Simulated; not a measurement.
## The substitutional impurity Bi_In in In2O3 (R-3c) at charge 0

Wanted: the geometry of Bi_In at charge 0 in In2O3 (R-3c), and the states that it brings. We take a cell of 80 host atoms with 1 In taken out and 1 Bi put in.

Main program and level: unnamed code; plane-wave PAW DFT, r2SCAN; relaxation and single points of a defect supercell.

### 1. Starting point

The cell holds 80 atoms: 31 In, 1 Bi and 48 O. Its edges and angles: a = 11.607 Å, b = 11.607 Å, c = 11.607 Å, α = 56.7°, β = 56.7°, γ = 56.7°. It derives from In2O3 (space group R-3c). Nearest the centre at fractional (0.429, 0.429, 0.429): Bi2 at 0.00 Å, O50 at 2.13 Å, O28 at 2.13 Å, O19 at 2.13 Å, O27 at 2.26 Å, O16 at 2.26 Å, O45 at 2.26 Å, In1 at 3.12 Å.

Known beforehand: the electronic dielectric constant, (5.22, 5.22, 4.98), and the static one, (12.14, 12.14, 15.15), computed on the host (DFPT, PBEsol, on the r2SCAN cell), and a cell off the functional's own equilibrium shifts the ionic part.

The cell's shortest repeat is 11.0 Å.

### 2. Geometry, r2SCAN

Each atom starts 0.05 Å or so off its site in a random direction: a symmetric start keeps its symmetry, and would miss off-centre moves and Jahn–Teller distortions. Forces are taken at one point at (¼, ¼, ¼).

File q0.relax/input.yaml:

```yaml
crystal:
  lattice:
    - [5.50869548, 3.18044685, 9.70899349]
    - [-5.50869548, 3.18044685, 9.70899349]
    - [0.0, -6.36089361, 9.70899352]
  atoms:
    - { symbol: In, position: [0.32146711, 0.32146711, 0.32146711] }
    - { symbol: Bi, position: [0.42853289, 0.42853289, 0.42853289] }
    - { symbol: In, position: [0.17853289, 0.17853289, 0.17853289] }
    - { symbol: In, position: [0.07146711, 0.07146711, 0.07146711] }
    - { symbol: O, position: [0.02329444, 0.375, 0.22670556] }
    - { symbol: O, position: [0.375, 0.22670556, 0.02329444] }
    - { symbol: O, position: [0.22670556, 0.02329444, 0.375] }
    - { symbol: O, position: [0.47670556, 0.125, 0.27329444] }
    - { symbol: O, position: [0.27329444, 0.47670556, 0.125] }
    - { symbol: O, position: [0.125, 0.27329444, 0.47670556] }
    - { symbol: In, position: [0.32146711, 0.32146711, 0.82146711] }
    - { symbol: In, position: [0.42853289, 0.42853289, 0.92853289] }
    - { symbol: In, position: [0.17853289, 0.17853289, 0.67853289] }
    - { symbol: In, position: [0.07146711, 0.07146711, 0.57146711] }
    - { symbol: O, position: [0.02329444, 0.375, 0.72670556] }
    - { symbol: O, position: [0.375, 0.22670556, 0.52329444] }
    - { symbol: O, position: [0.22670556, 0.02329444, 0.875] }
    - { symbol: O, position: [0.47670556, 0.125, 0.77329444] }
    - { symbol: O, position: [0.27329444, 0.47670556, 0.625] }
    - { symbol: O, position: [0.125, 0.27329444, 0.97670556] }
    - { symbol: In, position: [0.32146711, 0.82146711, 0.32146711] }
    - { symbol: In, position: [0.42853289, 0.92853289, 0.42853289] }
    - { symbol: In, position: [0.17853289, 0.67853289, 0.17853289] }
    - { symbol: In, position: [0.07146711, 0.57146711, 0.07146711] }
    - { symbol: O, position: [0.02329444, 0.875, 0.22670556] }
    - { symbol: O, position: [0.375, 0.72670556, 0.02329444] }
    - { symbol: O, position: [0.22670556, 0.52329444, 0.375] }
    - { symbol: O, position: [0.47670556, 0.625, 0.27329444] }
    - { symbol: O, position: [0.27329444, 0.97670556, 0.125] }
    - { symbol: O, position: [0.125, 0.77329444, 0.47670556] }
    - { symbol: In, position: [0.32146711, 0.82146711, 0.82146711] }
    - { symbol: In, position: [0.42853289, 0.92853289, 0.92853289] }
    - { symbol: In, position: [0.17853289, 0.67853289, 0.67853289] }
    - { symbol: In, position: [0.07146711, 0.57146711, 0.57146711] }
    - { symbol: O, position: [0.02329444, 0.875, 0.72670556] }
    - { symbol: O, position: [0.375, 0.72670556, 0.52329444] }
    - { symbol: O, position: [0.22670556, 0.52329444, 0.875] }
    - { symbol: O, position: [0.47670556, 0.625, 0.77329444] }
    - { symbol: O, position: [0.27329444, 0.97670556, 0.625] }
    - { symbol: O, position: [0.125, 0.77329444, 0.97670556] }
    - { symbol: In, position: [0.82146711, 0.32146711, 0.32146711] }
    - { symbol: In, position: [0.92853289, 0.42853289, 0.42853289] }
    - { symbol: In, position: [0.67853289, 0.17853289, 0.17853289] }
    - { symbol: In, position: [0.57146711, 0.07146711, 0.07146711] }
    - { symbol: O, position: [0.52329444, 0.375, 0.22670556] }
    - { symbol: O, position: [0.875, 0.22670556, 0.02329444] }
    - { symbol: O, position: [0.72670556, 0.02329444, 0.375] }
    - { symbol: O, position: [0.97670556, 0.125, 0.27329444] }
    - { symbol: O, position: [0.77329444, 0.47670556, 0.125] }
    - { symbol: O, position: [0.625, 0.27329444, 0.47670556] }
    - { symbol: In, position: [0.82146711, 0.32146711, 0.82146711] }
    - { symbol: In, position: [0.92853289, 0.42853289, 0.92853289] }
    - { symbol: In, position: [0.67853289, 0.17853289, 0.67853289] }
    - { symbol: In, position: [0.57146711, 0.07146711, 0.57146711] }
    - { symbol: O, position: [0.52329444, 0.375, 0.72670556] }
    - { symbol: O, position: [0.875, 0.22670556, 0.52329444] }
    - { symbol: O, position: [0.72670556, 0.02329444, 0.875] }
    - { symbol: O, position: [0.97670556, 0.125, 0.77329444] }
    - { symbol: O, position: [0.77329444, 0.47670556, 0.625] }
    - { symbol: O, position: [0.625, 0.27329444, 0.97670556] }
    - { symbol: In, position: [0.82146711, 0.82146711, 0.32146711] }
    - { symbol: In, position: [0.92853289, 0.92853289, 0.42853289] }
    - { symbol: In, position: [0.67853289, 0.67853289, 0.17853289] }
    - { symbol: In, position: [0.57146711, 0.57146711, 0.07146711] }
    - { symbol: O, position: [0.52329444, 0.875, 0.22670556] }
    - { symbol: O, position: [0.875, 0.72670556, 0.02329444] }
    - { symbol: O, position: [0.72670556, 0.52329444, 0.375] }
    - { symbol: O, position: [0.97670556, 0.625, 0.27329444] }
    - { symbol: O, position: [0.77329444, 0.97670556, 0.125] }
    - { symbol: O, position: [0.625, 0.77329444, 0.47670556] }
    - { symbol: In, position: [0.82146711, 0.82146711, 0.82146711] }
    - { symbol: In, position: [0.92853289, 0.92853289, 0.92853289] }
    - { symbol: In, position: [0.67853289, 0.67853289, 0.67853289] }
    - { symbol: In, position: [0.57146711, 0.57146711, 0.57146711] }
    - { symbol: O, position: [0.52329444, 0.875, 0.72670556] }
    - { symbol: O, position: [0.875, 0.72670556, 0.52329444] }
    - { symbol: O, position: [0.72670556, 0.52329444, 0.875] }
    - { symbol: O, position: [0.97670556, 0.625, 0.77329444] }
    - { symbol: O, position: [0.77329444, 0.97670556, 0.625] }
    - { symbol: O, position: [0.625, 0.77329444, 0.97670556] }
  host:
    repeats: [2, 2, 2]
    atoms:
      - { symbol: In, position: [0.64293421, 0.64293421, 0.64293421] }
      - { symbol: In, position: [0.85706579, 0.85706579, 0.85706579] }
      # ... 8 more atoms of the perfect host
basis:
  ecutwfc: 500
  xc_grid: 2
hamiltonian:
  xc: r2scan
  pseudopotentials: { kind: paw, paw: { folder: soft_1 } }
kpoints:
  mp_grid: { grid: [1, 1, 1], shift: [0.25, 0.25, 0.25] }
scf:
  occupations: { method: fixed }
  max_iter: 60
output:
  forces: true
  charged_corrections:
    epsilon: [5.22, 5.22, 4.98]
    static_epsilon: [12.14, 12.14, 15.15]
    defect_position: [0.428533, 0.428533, 0.428533]
relax:
  f_tol: 0.02
  max_steps: 80
  random_displacement: { amplitude: 0.05, seed: 1093 }
checkpoint:
  write: "../q0.relax.run"
  compress: false
  write_wavefunctions: true
  write_every: 100000
```

Launch:

```console
> dft run input.yaml --threads 4 --pin off --max-ram 15073MiB --backend cpu --events-out ev --progress --plain --runs-dir out
```

Numbers of over 12 decimals in the logs are rounded to 6 here.

The log of the run:

```text
[... repeated set-up lines and file paths are left out, and long positions are rounded to six places ...]
Engine: dft, aarch64-unknown-linux-gnu
Pseudopotentials: kind: paw
Pseudopotential: In, paw, valence charge 13, recommended cutoff 500 eV (meta_gga), soft_1/In.paw
Pseudopotential: Bi, paw, valence charge 15, recommended cutoff 500 eV (meta_gga), soft_1/Bi.paw
Pseudopotential: O, paw, valence charge 6, recommended cutoff 500 eV (meta_gga), soft_1/O.paw
Functional definition: r2SCAN
  parameter k0 = 0.174
  parameter k1 = 0.065
  parameter a1 = 4.9479
  exchange = r2scan_x(k0 = k0, k1 = k1, a1 = a1)
  correlation = r2scan_c
Crystal: 80 atoms, lattice volume = 1020.616 Å³
Basis set: ecut = 500 eV, 25859 PW (Γ), exchange–correlation on 180×180×180 points (8 copies of the dense FFT grid, shifted against one another)
Bands: 433, of which v1, the nominal top of the filled ones, is band 353 counted from 1 (352 counted from 0)
Symmetry: 1 space group operations
k-points: 1
Non-local potential: In, projectors of the file, l = 0: 2, l = 1: 2, l = 2: 2, l = 3: 1
Non-local potential: Bi, projectors of the file, l = 0: 2, l = 1: 2, l = 2: 2, l = 3: 1
Non-local potential: O, projectors of the file, l = 0: 2, l = 1: 2, l = 2: 1
PAW form: soft (Blöchl's): semilocal exchange-correlation on the pseudo side does not see the compensation charge
PAW frozen core: In, regenerated for the run's functional (the file was generated under x = pbe(κ = 0.804, μ = 0.219515), c = pbe(β = 0.066725))
PAW frozen core: Bi, regenerated for the run's functional (the file was generated under x = pbe(κ = 0.804, μ = 0.219515), c = pbe(β = 0.066725))
PAW frozen core: O, regenerated for the run's functional (the file was generated under x = pbe(κ = 0.804, μ = 0.219515), c = pbe(β = 0.066725))
PAW one-centre angular grid: In, 590 points (default); XC on 160 Gauss nodes
PAW one-centre angular grid: Bi, 590 points (default); XC on 160 Gauss nodes
PAW one-centre angular grid: O, 302 points (default); XC on 160 Gauss nodes
Initial density: superposition of atomic densities (chi_scale 0.1, normalization cell, long waves kept (reshape's long-wave potential 0.07 eV rms))
Initial wavefunctions: pseudopotential atomic-orbital guess
Functional: x = r2scan, c = r2scan; τ floored in thin density (d = 2e-4 eV/Å³)
SCF iter   1: F=—  HF=-213696.683722 eV  |F-HF|=—  |Δ(HF+E_count)|=         —  Δρ=7.31e-2  dr2=4.36e1  dr2_τ=3.82e0  ethr=3.10e-3  ⟨swp⟩=5.0  Hψ=1256  notcnv=0  defer=78
preconditioner: auto → Resta (q_TF=auto, 2.566 Å⁻¹)  ε∞=4.0  [insulator: Δε(μ)=1.226 eV  Ē_g=17.928 eV  n_scr=294 (ndim 8)  ℏωp=30.9 eV  f_vac=0.000  ε∞_Penn≈4.0]
SCF iter   2: F=—  HF=-213691.425959 eV  |F-HF|=—  |Δ(HF+E_count)|=    5.26e0  Δρ=3.85e-2  dr2=1.02e1  dr2_τ=5.42e-1  ethr=3.10e-3  ⟨swp⟩=3.0  Hψ=824  notcnv=0  defer=76
SCF iter   3: F=—  HF=-213691.256296 eV  |F-HF|=—  |Δ(HF+E_count)|=   1.70e-1  Δρ=1.56e-2  dr2=2.81e0  dr2_τ=2.63e-1  ethr=1.44e-3  ⟨swp⟩=3.0  Hψ=713  notcnv=0  defer=78
SCF iter   4: F=—  HF=-213690.887331 eV  |F-HF|=—  |Δ(HF+E_count)|=   3.69e-1  Δρ=4.92e-3  dr2=2.50e-1  dr2_τ=2.59e-2  ethr=3.99e-4  ⟨swp⟩=2.0  Hψ=821  notcnv=0  defer=78
SCF iter   5: F=—  HF=-213690.899077 eV  |F-HF|=—  |Δ(HF+E_count)|=   1.17e-2  Δρ=1.84e-3  dr2=2.55e-2  dr2_τ=3.17e-3  ethr=3.55e-5  ⟨swp⟩=2.0  Hψ=707  notcnv=0  defer=78
SCF iter   6: F=—  HF=-213690.903476 eV  |F-HF|=—  |Δ(HF+E_count)|=   4.40e-3  Δρ=5.97e-4  dr2=3.65e-3  dr2_τ=2.55e-4  ethr=3.61e-6  ⟨swp⟩=2.0  Hψ=707  notcnv=0  defer=78
SCF iter   7: F=—  HF=-213690.905198 eV  |F-HF|=—  |Δ(HF+E_count)|=   1.72e-3  Δρ=2.14e-4  dr2=4.07e-4  dr2_τ=4.62e-5  ethr=5.17e-7  ⟨swp⟩=2.0  Hψ=787  notcnv=0  defer=78
SCF iter   8: F=—  HF=-213690.905181 eV  |F-HF|=—  |Δ(HF+E_count)|=   1.71e-5  Δρ=8.49e-5  dr2=7.08e-5  dr2_τ=7.15e-6  ethr=5.76e-8  ⟨swp⟩=2.0  Hψ=705  notcnv=0  defer=78
SCF iter   9: F=-213690.905189 eV  HF=-213690.905189 eV  |F-HF|=2.77e-8  |Δ(HF+E_count)|=   8.25e-6  Δρ=2.35e-5  dr2=6.01e-6  dr2_τ=4.58e-7  ethr=1.42e-9  ⟨swp⟩=2.0  Hψ=1292  notcnv=0
SCF 1 converged in 9 iterations: F = -213690.905189 eV  dr2 = 6.01e-6
  greatest PAW one-centre occupation: 0.992 electrons in one spin orbital (limit 2), on the Bi atom at site 1 (counted from 0), in its partial waves of l = 2
relax step   1: F+E_penalty+E_count = -213690.90518912 eV  Δ(F+E_penalty+E_count) = +0.000e0 eV  max|allowed force component| = 2.031e0 eV/Å  Δτ_max = 0.0000 Å  (9 SCF iters, dr2 threshold 1.00e-5 eV, accepted)
[... the SCF cycles and remarks between the steps are left out from here to the last step ...]
relax step   2: F+E_penalty+E_count = -213692.32843755 eV  Δ(F+E_penalty+E_count) = -1.423e0 eV  max|allowed force component| = 7.615e-1 eV/Å  Δτ_max = 0.1497 Å  (7 SCF iters, dr2 threshold 1.00e-4 eV, accepted)
relax step   3: F+E_penalty+E_count = -213692.69465575 eV  Δ(F+E_penalty+E_count) = -3.662e-1 eV  max|allowed force component| = 1.013e-1 eV/Å  Δτ_max = 0.0887 Å  (7 SCF iters, dr2 threshold 3.62e-5 eV, accepted)
relax step   4: F+E_penalty+E_count = -213692.70567272 eV  Δ(F+E_penalty+E_count) = -1.102e-2 eV  max|allowed force component| = 3.252e-2 eV/Å  Δτ_max = 0.0154 Å  (7 SCF iters, dr2 threshold 6.42e-7 eV, accepted)
SCF iter   1: F=—  HF=-213692.704033 eV  |F-HF|=—  |Δ(HF+E_count)|=         —  Δρ=2.33e-4  dr2=3.50e-4  dr2_τ=3.72e-3  ethr=6.19e-7  ⟨swp⟩=4.0  Hψ=973  notcnv=0  defer=78
SCF iter   2: F=—  HF=-213692.704554 eV  |F-HF|=—  |Δ(HF+E_count)|=   5.20e-4  Δρ=9.75e-5  dr2=5.64e-5  dr2_τ=6.60e-6  ethr=4.96e-8  ⟨swp⟩=2.0  Hψ=824  notcnv=0  defer=76
SCF iter   3: F=—  HF=-213692.706084 eV  |F-HF|=—  |Δ(HF+E_count)|=   1.53e-3  Δρ=4.12e-5  dr2=1.31e-5  dr2_τ=1.54e-6  ethr=7.99e-9  ⟨swp⟩=2.0  Hψ=663  notcnv=0  defer=72
SCF iter   4: F=—  HF=-213692.706088 eV  |F-HF|=—  |Δ(HF+E_count)|=   3.82e-6  Δρ=1.84e-5  dr2=2.82e-6  dr2_τ=3.49e-7  ethr=1.85e-9  ⟨swp⟩=2.0  Hψ=709  notcnv=0  defer=72
SCF iter   5: F=—  HF=-213692.706088 eV  |F-HF|=—  |Δ(HF+E_count)|=   4.00e-7  Δρ=4.79e-6  dr2=2.40e-7  dr2_τ=2.19e-8  ethr=4.00e-10  ⟨swp⟩=2.0  Hψ=714  notcnv=0  defer=72
SCF iter   6: F=-213692.706089 eV  HF=-213692.706089 eV  |F-HF|=1.59e-8  |Δ(HF+E_count)|=   3.27e-8  Δρ=2.27e-6  dr2=4.35e-8  dr2_τ=5.62e-9  ethr=1.42e-11  ⟨swp⟩=4.0  Hψ=1288  notcnv=0
SCF 5 converged in 6 iterations: F = -213692.706089 eV  dr2 = 4.35e-8
relax step   5: F+E_penalty+E_count = -213692.70608850 eV  Δ(F+E_penalty+E_count) = -4.158e-4 eV  max|allowed force component| = 3.531e-3 eV/Å  Δτ_max = 0.0047 Å  (6 SCF iters, accepted)
NSCF: frozen V_eff on 1 k-points
the band table was solved once a step of the walk had ended and its energy, with any forces and stress, was formed, with the checks that follow a solve (1683 applications of the Hamiltonian). They found nothing against the state; [...]
iter 1 solved again at ethr=6.11e-12 eV; its pass at ethr=3.10e-3 eV (dr2=4.31e-8 eV) is discarded
SCF iter   1: F=—  HF=-213692.706089 eV  |F-HF|=—  |Δ(HF+E_count)|=         —  Δρ=2.27e-6  dr2=4.35e-8  dr2_τ=5.61e-9  ethr=6.11e-12  ⟨swp⟩=2.0  Hψ=1202  notcnv=0
SCF iter   2: F=-213692.706089 eV  HF=-213692.706089 eV  |F-HF|=3.17e-9  |Δ(HF+E_count)|=   2.18e-9  Δρ=8.87e-7  dr2=7.06e-9  dr2_τ=1.25e-9  ethr=6.11e-12  ⟨swp⟩=3.0  Hψ=1143  notcnv=0
SCF 6 converged in 2 iterations: F = -213692.706089 eV  dr2 = 7.06e-9
NSCF: frozen V_eff on 1 k-points
the band table was solved once a step of the walk had ended and its energy, with any forces and stress, was formed, with the checks that follow a solve (1189 applications of the Hamiltonian). They found nothing against the state; [...]
SCF converged after 2 iterations
Free energy (F): -213692.706089 eV
Harris-Foulkes:  -213692.706089 eV  (|F-HF|=3.17e-9)
Internal energy: -213692.706089 eV  (E = F + TS)
E sigma→0 (E₀):  -213692.706089 eV
Fermi energy:    9.686429 eV
--- Per-component energies (eV) ---
  E_band       = -219.843352
  E_kinetic    = 15249.065766
  E_local      = -45215.500488  (includes V_loc(G=0)·N_el)
  E_nonlocal   = 13142.947693
  E_hartree    = 17792.000598
  E_xc         = -7580.250169
  E_vxc        = -7905.530593  (∫ρ·V_xc dr)
  E_paw        = -150063.238339  (= ΣΔE_a)
  E_vpaw       = -11583.891567  (= ΣTr[D̂ρ^β])
  E_aug_tail   = 0.009808  (compensation charges beyond the density's cutoff)
  E_vtau       = 509.056280  (kinetic-family band-sum trace: ∫τ·v_τ [+ j·A + Jᵃ·Aᵃ] dr)
  E_ewald      = -57047.015182
  E_core_change = 29.274225  (= ΣΔE_core)
  E_smearing   = -0.000000  (= −TS)
  E_closure    = 0.000000  (closes the sum)
  Σ components = -213692.706089   (vs F -213692.706089, Δ=0.00e0)
--- Forces (eV/Å), atoms counted from 1 ---
  atom   1  In    -0.00005556    -0.00130490     0.00096092
  atom   2  Bi    -0.00007588     0.00152460    -0.00351067
  [... 13 atoms left out ...]
  atom  16  O     -0.00018726    -0.00079088     0.00091425
  [... 2 atoms left out ...]
  atom  19  O      0.00120169    -0.00072623     0.00087646
  [... 7 atoms left out ...]
  atom  27  O     -0.00146610    -0.00018554    -0.00046780
  atom  28  O     -0.00084858    -0.00206504     0.00037274
  [... 5 atoms left out ...]
  atom  34  In    -0.00198377    -0.00160268     0.00199146
  [... 10 atoms left out ...]
  atom  45  O      0.00022517     0.00205441     0.00031055
  [... 4 atoms left out ...]
  atom  50  O     -0.00288492     0.00314968     0.00100375
  [... 13 atoms left out ...]
  atom  64  In    -0.00077123     0.00181199     0.00123644
  [... 16 atoms left out ...]
  max |Σ_I F_I| component: 1.10e-3 eV/Å
--- Band table (eV) ---
  k-point 0: bands = ["-13.1531", "-13.1530", "-13.0710", "-13.0078", [... 425 left out ...] "19.8244", "19.9638", "19.9749", "20.0048"]
--- Relaxed structure (5 steps of the walk, 5 accepted, 0 SCFs on fresh bases) ---
  F+E_penalty+E_count = -213692.70608850 eV   max|allowed force component| = 3.531e-3 eV/Å
  atoms:
    - { symbol: In, position: [0.320758, 0.320370, 0.320544] }
    - { symbol: Bi, position: [0.431925, 0.431520, 0.431770] }
    [... 13 atoms left out ...]
    - { symbol: O, position: [0.377860, 0.221918, 0.522446] }
    [... 2 atoms left out ...]
    - { symbol: O, position: [0.257546, 0.475267, 0.641083] }
    [... 7 atoms left out ...]
    - { symbol: O, position: [0.222329, 0.522263, 0.377659] }
    - { symbol: O, position: [0.475630, 0.640888, 0.257367] }
    [... 5 atoms left out ...]
    - { symbol: In, position: [0.065012, 0.572508, 0.574704] }
    [... 10 atoms left out ...]
    - { symbol: O, position: [0.522629, 0.377463, 0.222136] }
    [... 4 atoms left out ...]
    - { symbol: O, position: [0.641295, 0.257134, 0.475479] }
    [... 13 atoms left out ...]
    - { symbol: In, position: [0.572856, 0.574528, 0.064833] }
    [... 16 atoms left out ...]
```

It took 3.3 min on 4 threads of Arm Neoverse V2, shared host; peak memory 3.8 GiB; 13 min of CPU time.

Relaxation path:

```csv
step,energy less that of the first step (eV),largest force component (eV/Å)
1,0.0000,2.0312
2,-1.4232,0.7615
3,-1.7895,0.1013
4,-1.8005,0.0325
5,-1.8009,0.0035
```

The atoms that moved most (Å, from the sites as typed, ahead of the random displacement, the mean shift of all atoms taken out):

```csv
atom,dx,dy,dz,length
O50,0.177,0.008,-0.005,0.177
O19,-0.081,-0.157,-0.005,0.177
O28,-0.095,0.148,-0.005,0.177
Bi2,0.000,0.000,0.099,0.099
In54,0.055,-0.019,-0.015,0.060
In64,-0.011,0.056,-0.016,0.060
In34,-0.043,-0.038,-0.016,0.060
In11,0.011,-0.048,0.022,0.054
```

The largest force component ends at 0.0035 eV/Å, within the tolerance of 0.02 eV/Å. The energy fell by 1.80 eV, counted from the randomly displaced start.

Neighbours of Bi2 at the end:

```csv
atom,distance (Å)
O19,2.254
O50,2.254
O28,2.254
O16,2.358
O27,2.358
O45,2.358
In1,3.238
In54,3.336
In34,3.336
In64,3.336
```

(Part 1 of 2 ends here.)

[Logs are printed without paths, hosts, clocks, repeated set-up lines and the standing remarks that a program may print on its own settings, such as how far it seeks lower states.]

[Hosts, paths, dates, database ids (printed as entryN), source tags and the programs' standing remarks are cut or masked in the printed files.]

[A defect's name tells the site on which it was built; relaxed atoms can leave that site.]

[For some hosts the program warned that the k-mesh of the response run may be too coarse for force constants and the static dielectric constant; such warnings are not shown here.]
